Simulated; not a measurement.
Entries from a set of simulations; values are calculated unless marked as measured.

**Optical response of a layer of NiH2S2 (model structure)**

The cell holds 5 atoms: 1 Ni, 2 S and 2 H. Its edges and angles: a = 3.686 Å, b = 3.686 Å, c = 19.980 Å, α = 90.0°, β = 90.0°, γ = 120.0°. All O replaced by S in a single layer of NiH2O2. Vacuum lies along c.

- method: DFT, PBE, plane-wave PAW, default files, scalar-relativistic, independent-particle optical response without local fields (and 2 further levels or steps)
- program: unnamed code
- settings of one run: response mesh 12×12×1, line width 0.1 eV, cutoff 420 eV, Gaussian occupations, smearing width 0.02 eV, geometry relaxed, collinear spin, starting moments 1 0 0 0 0 μB
- cost: 3 runs, 75 s in all on 4 threads of AMD EPYC 7R43, shared host (the runs of this entry)
- notes: The run is spin-polarised, with a total moment of 2.00 μB a cell (absolute 2.08). Values taken over the cell’s volume include its vacuum. The program’s warnings: optics gap not shown off mesh. Excitons and phonon-assisted transitions are missing, and so are local fields; PBE gaps are as a rule too small, which pulls the onset down and the polarisability up. The magnetic state comes from one start and need not be the lowest.
- gap on the path: 0.228 eV
- static polarisability along x: 3.09 Å
- onset (0.5 % absorbance, or the direct gap if higher): 1.50 eV
- strongest absorbance peak: 6.92 eV
- peak absorbance: 15.4 %

At this level (PBE, independent particles) the NiH2S2 sheet has a static in-plane polarisability of 3.09 Å and absorbs 4.1 % of green light at normal incidence. Lines 0.1 eV wide carry a tail of absorption under the direct gap, past the threshold already at 1.45 eV.

[Hosts, paths, dates, database ids (printed as entryN), source tags and the programs' standing remarks are cut or masked in the printed files.]
